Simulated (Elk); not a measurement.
# Cost against accuracy in the optics of HfMoC2

Aim: to see which settings the spectrum of HfMoC2 depends on, and what each costs.

Method: DFT, PBEsol, all-electron APW+lo, Dirac cores, scalar-relativistic bands, independent-particle optical response without local fields, in Elk 11.2.3 (patched build).

## 1. Set-up

It takes space group P4/mmm (No. 123, tetragonal). Conventional cell: a = 3.191 Å, b = 3.191 Å, c = 4.485 Å, α = 90.00°, β = 90.00°, γ = 90.00°. Hf has 6 C at 2.24 to 2.26 Å nearest. Nearest to Mo lie 6 C at 2.24 to 2.26 Å. Nearest to C lie 2 Mo at 2.24 Å and 4 Hf at 2.26 Å. C has 2 Hf at 2.24 Å and 4 Mo at 2.26 Å nearest. Farther neighbours are not listed.

## 2. Ground state

First the ground state: is it a metal or has it a gap?

This step: DFT, PBEsol, all-electron APW+lo, Dirac cores, scalar-relativistic bands, ground state (Elk 11.2.3 (patched build)).

elk.in reads:

```
tasks
  0
  120

xctype
  22

nempty
  14

lorbcnd
  .true.

rgkmax
  7.0

swidth
  0.0018375

maxscl
  100

epsengy
  1e-05

sppath
  './'

avec
  6.0309154178 0.0000000000 0.0000000000
  0.0000000000 6.0309154178 0.0000000000
  0.0000000000 0.0000000000 8.4757315840

atoms
  3
  'Hf.in'
  1
  0.0000000000 0.0000000000 0.0000000000   0.000 0.000 0.000
  'Mo.in'
  1
  0.5000000000 0.5000000000 0.5000000000   0.000 0.000 0.000
  'C.in'
  2
  0.5000000000 0.5000000000 0.0000000000   0.000 0.000 0.000
  0.0000000000 0.0000000000 0.5000000000   0.000 0.000 0.000

ngridk
  8 8 6

vkloff
  0.5000 0.5000 0.5000
```

The run is started by

```console
OMP_NUM_THREADS=2 elk
```

Numbers of over 12 decimals in the logs are rounded to 6 here.

Log:

```text
┌─────────────────────────┐
│ Elk code version 11.2.3 │
└─────────────────────────┘

All units are atomic (Hartree, Bohr, etc.)

┌─────────────────────────────────────────────────┐
│ Ground-state run starting from atomic densities │
└─────────────────────────────────────────────────┘

Lattice vectors :
   6.030915418       0.000000000       0.000000000
   0.000000000       6.030915418       0.000000000
   0.000000000       0.000000000       8.475731584

Reciprocal lattice vectors :
   1.041829452       0.000000000       0.000000000
[...]
interstitial                :    5.818993212
 muffin-tins (core leakage)
  species : 1 (Hf)
[...]
species : 2 (Mo)
[...]
species : 3 (C)
   atom 1                    :    4.769257816     (  0.1848665672E-04)
   atom 2                    :    4.722075609     (  0.1834750506E-04)
 total in muffin-tins        :    120.1810068
 total calculated charge     :    125.9991970
 total charge                :    126.0000000
 error                       :   0.8030262969E-03

┌──────────────────────────────┐
│ Self-consistent loop stopped │
└──────────────────────────────┘

Wrote STATE.OUT
[key lines of the parts left out:]
total energy                :     -19216.675494463
```

Elapsed: 37 s, on 2 threads of Arm Neoverse V2, shared host; peak memory 0.12 GiB; 70 s of CPU time.

Read-outs, printed or worked out from the files:

| Item | Value |
| --- | --- |
| total energy | -19217 Ha |
| Fermi energy | 12.40 eV |
| DOS at the Fermi level | 2.171 states/eV/cell |

There are states at the Fermi level within the smearing, so the occupations stay smeared and the carriers get a Drude term.

## 3. Independent particles

With the density converged, the vertical transitions are summed over the zone.

This step: DFT, PBEsol, all-electron APW+lo, Dirac cores, scalar-relativistic bands, independent-particle optical response without local fields (Elk 11.2.3 (patched build)).

Changes to elk.in since step 2:

```diff
@@ -1,4 +1,10 @@
 tasks
-  0
-  120
+  121
+
+optcomp
+  1 1
+  3 3
+
+intraband
+  .true.
 
@@ -17,9 +23,7 @@
 swidth
-  0.0018375
+  0.0110248
 
-maxscl
-  100
-
-epsengy
-  1e-05
+wplot
+  400 100 0
+  0.0 0.55124
```

The run is started by

```console
OMP_NUM_THREADS=2 elk
```

Log:

```text
┌─────────────────────────────────┐
│ Elk code version 11.2.3 started │
└─────────────────────────────────┘

Info(readinput): the functional depends on the density's gradient
 muffin-tin radial points multiplied by    2.00000
 (not where nrmtscf is given)

┌────────────────────┐
│ Current task : 121 │
└────────────────────┘
Info(checkmt): changed muffin-tin radius of species 1 (Hf) from   2.8000 to   2.5491
Info(checkmt): changed muffin-tin radius of species 2 (Mo) from   2.6000 to   2.5688
Info(checkmt): changed muffin-tin radius of species 3 (C) from   1.8000 to   1.6191

Info(dielectric):
 dielectric tensor written to EPSILON_ij.OUT
 optical conductivity written to SIGMA_ij.OUT
 plasma frequency written to PLASMA_ij.OUT
 for components
  i = 1, j = 1
  i = 3, j = 3

┌──────────────────┐
│ Elk code stopped │
└──────────────────┘
```

Elapsed: 7.9 s, on 2 threads; peak memory 0.03 GiB; 17 s of CPU time.

This step gave:

```
Drude plasma energy, first axis : 5.403 eV
```

Sum at mesh points, not converged in k. Table of Im ε by photon energy; read off at these points:

```csv
photon energy (eV),E ∥ x,E ∥ z
0.50,65.1,96.3
1.00,21.6,20.7
1.50,21.8,11.3
2.00,17.5,9.73
2.50,12.9,11.3
3.00,10.6,13.2
3.41,10.4,14.2
3.50,10.00,13.9
4.00,11.5,13.6
4.24,12.5,14.1
4.50,11.8,13.6
5.00,11.0,10.1
5.50,10.1,8.77
6.00,8.95,7.03
6.50,8.11,6.32
7.00,7.81,6.33
7.50,6.78,5.90
8.00,6.89,8.43
8.14,6.57,8.60
8.50,6.06,7.08
9.00,5.37,4.66
9.50,4.70,3.79
10.00,4.19,3.27
10.50,3.51,3.29
11.00,3.82,3.75
11.50,4.24,5.22
12.00,3.68,5.14
12.50,3.12,3.38
13.00,3.04,2.74
13.50,2.59,2.18
14.00,2.23,2.08
14.50,2.01,1.91
```

The Im ε (E ∥ x) has a distinct peak at 4.24 eV. 

## 4. One more variant

In this try the input is made faulty on purpose, to show what that does.

Changes to elk.in since step 3:

```diff
@@ -4,4 +4,3 @@
 optcomp
-  1 1
-  3 3
+  1 4
```

The run is started by

```console
OMP_NUM_THREADS=2 elk
```

Log:

```text
┌─────────────────────────────────┐
│ Elk code version 11.2.3 started │
└─────────────────────────────────┘

Error(readinput): invalid optcomp : 1 4 1
```

Run time: 0.01 s. Hardware: 2 threads; peak memory 0.04 GiB.

The run ended with an error.

The program's message: “Error(readinput): invalid optcomp : 1 4 1”

The fault put into the input: a tensor index that doesn't exist.

The base run's input doesn't have this fault.

## 5. Ground state for the next step

The next step needs wave functions with its own mesh, basis or number of states, so the ground state is restarted with them.

This step: DFT, PBEsol, all-electron APW+lo, Dirac cores, scalar-relativistic bands, ground state (Elk 11.2.3 (patched build)).

Changes to elk.in since step 4:

```diff
@@ -1,9 +1,4 @@
 tasks
-  121
-
-optcomp
-  1 4
-
-intraband
-  .true.
+  1
+  120
 
@@ -13,3 +8,3 @@
 nempty
-  14
+  24
 
@@ -22,7 +17,9 @@
 swidth
-  0.0110248
+  0.0018375
 
-wplot
-  400 100 0
-  0.0 0.55124
+maxscl
+  100
+
+epsengy
+  1e-05
```

The run is started by

```console
OMP_NUM_THREADS=2 elk
```

Log:

```text
 -429.69434714004
 correlation                 :     -7.852661
 electron entropic           :    -0.62829863624268E-03
 total energy                :     -19216.675493680

Density of states at Fermi energy :    59.06698816
 (states/Hartree/unit cell)

Estimated indirect band gap :   0.1745694770E-02
 from k-point 13 to k-point 12
Estimated direct band gap   :   0.5799522377E-02
 at k-point 13

Charges :
 core                        :    78.00000000
 valence                     :    48.00000000
[...]
interstitial                :    5.818993198
 muffin-tins (core leakage)
  species : 1 (Hf)
[...]
species : 2 (Mo)
[...]
species : 3 (C)
   atom 1                    :    4.769257813     (  0.1848665629E-04)
   atom 2                    :    4.722075625     (  0.1834750496E-04)
 total in muffin-tins        :    120.1810068
 total calculated charge     :    125.9991970
 total charge                :    126.0000000
 error                       :   0.8030263180E-03

┌──────────────────────────────┐
│ Self-consistent loop stopped │
└──────────────────────────────┘

Wrote STATE.OUT
[key lines of the parts left out:]
total energy                :     -19216.675493675
```

It took 11 s on 2 threads; peak memory 0.15 GiB; 23 s of CPU time.

## 6. More empty states

Transitions reach only as high as the empty bands summed, and the bands left out also lower the static response.

This step: DFT, PBEsol, all-electron APW+lo, Dirac cores, scalar-relativistic bands, independent-particle optical response without local fields (Elk 11.2.3 (patched build)).

Changes to elk.in since step 5:

```diff
@@ -1,4 +1,10 @@
 tasks
-  1
-  120
+  121
+
+optcomp
+  1 1
+  3 3
+
+intraband
+  .true.
 
@@ -17,9 +23,7 @@
 swidth
-  0.0018375
+  0.0110248
 
-maxscl
-  100
-
-epsengy
-  1e-05
+wplot
+  400 100 0
+  0.0 1.46997
```

The run is started by

```console
OMP_NUM_THREADS=2 elk
```

Log:

```text
┌─────────────────────────────────┐
│ Elk code version 11.2.3 started │
└─────────────────────────────────┘

Info(readinput): the functional depends on the density's gradient
 muffin-tin radial points multiplied by    2.00000
 (not where nrmtscf is given)

┌────────────────────┐
│ Current task : 121 │
└────────────────────┘
Info(checkmt): changed muffin-tin radius of species 1 (Hf) from   2.8000 to   2.5491
Info(checkmt): changed muffin-tin radius of species 2 (Mo) from   2.6000 to   2.5688
Info(checkmt): changed muffin-tin radius of species 3 (C) from   1.8000 to   1.6191

Info(dielectric):
 dielectric tensor written to EPSILON_ij.OUT
 optical conductivity written to SIGMA_ij.OUT
 plasma frequency written to PLASMA_ij.OUT
 for components
  i = 1, j = 1
  i = 3, j = 3

┌──────────────────┐
│ Elk code stopped │
└──────────────────┘
```

The job ended after 16 s (2 threads; peak memory 0.04 GiB).

The runs together, line E ∥ x. Table of Im ε, E ∥ x by photon energy; read off at these points:

```csv
photon energy (eV),base run,more empty states
0.50,65.1,66.4
1.00,21.6,21.7
1.50,21.8,21.8
2.00,17.5,17.5
2.50,12.9,12.9
3.00,10.6,10.6
3.50,10.00,10.00
4.00,11.5,11.5
4.24,12.5,12.5
4.50,11.8,11.8
5.00,11.0,11.0
5.50,10.1,10.1
6.00,8.95,8.95
6.50,8.11,8.11
7.00,7.81,7.81
7.50,6.78,6.78
8.00,6.89,6.88
8.50,6.06,6.06
9.00,5.37,5.37
9.50,4.70,4.70
10.00,4.19,4.19
10.50,3.51,3.51
11.00,3.82,3.82
11.50,4.24,4.24
12.00,3.68,3.68
12.50,3.12,3.13
13.00,3.04,3.04
13.50,2.59,2.59
14.00,2.23,2.23
14.50,2.01,2.02
```

The Drude plasma energy along the first axis stays at 5.40 eV, in 61 % of the base run's time with the bands' step included (this step alone took 16 s, against 7.9 s). Some of the saving comes from restarting its ground state from the converged density.

## 7. Outcome

- Drude plasma energy, first axis: 5.40 eV

The Drude plasma energy along the first axis changes by under 1 % in “more empty states”. Along x the bare Drude plasma energy is 5.4 eV; Re ε first rises through zero at 1.11 eV, far lower, because interband transitions screen the carriers. Im ε is 21 there, so the loss peak at that energy is weak. The carriers' damping of 0.3 eV is typed, not computed; at 0.8 eV the carriers give 55 % of Im ε along the first axis; the rest comes from the sum over bands, which at low energy also holds close bands and the noise of the mesh. Spin-orbit coupling is left out although heavy atoms are present. In the base run the sum runs over mesh points 0.25 Å⁻¹ apart with no interpolation, so peaks are partly noise of the mesh, and the Drude plasma energy, a sum over the Fermi surface, isn't converged. Besides steps told in other documents, this task had 1 run with a known fault of program or setting; those not told in a step above aren't shown.

[Machine, clock and banner lines and Python warnings are left out of the logs.]

[Logs are printed without paths, hosts, clocks, repeated set-up lines and the standing remarks that a program may print on its own settings, such as how far it seeks lower states.]

[Hosts, paths, dates, database ids (printed as entryN), source tags and the programs' standing remarks are cut or masked in the printed files.]
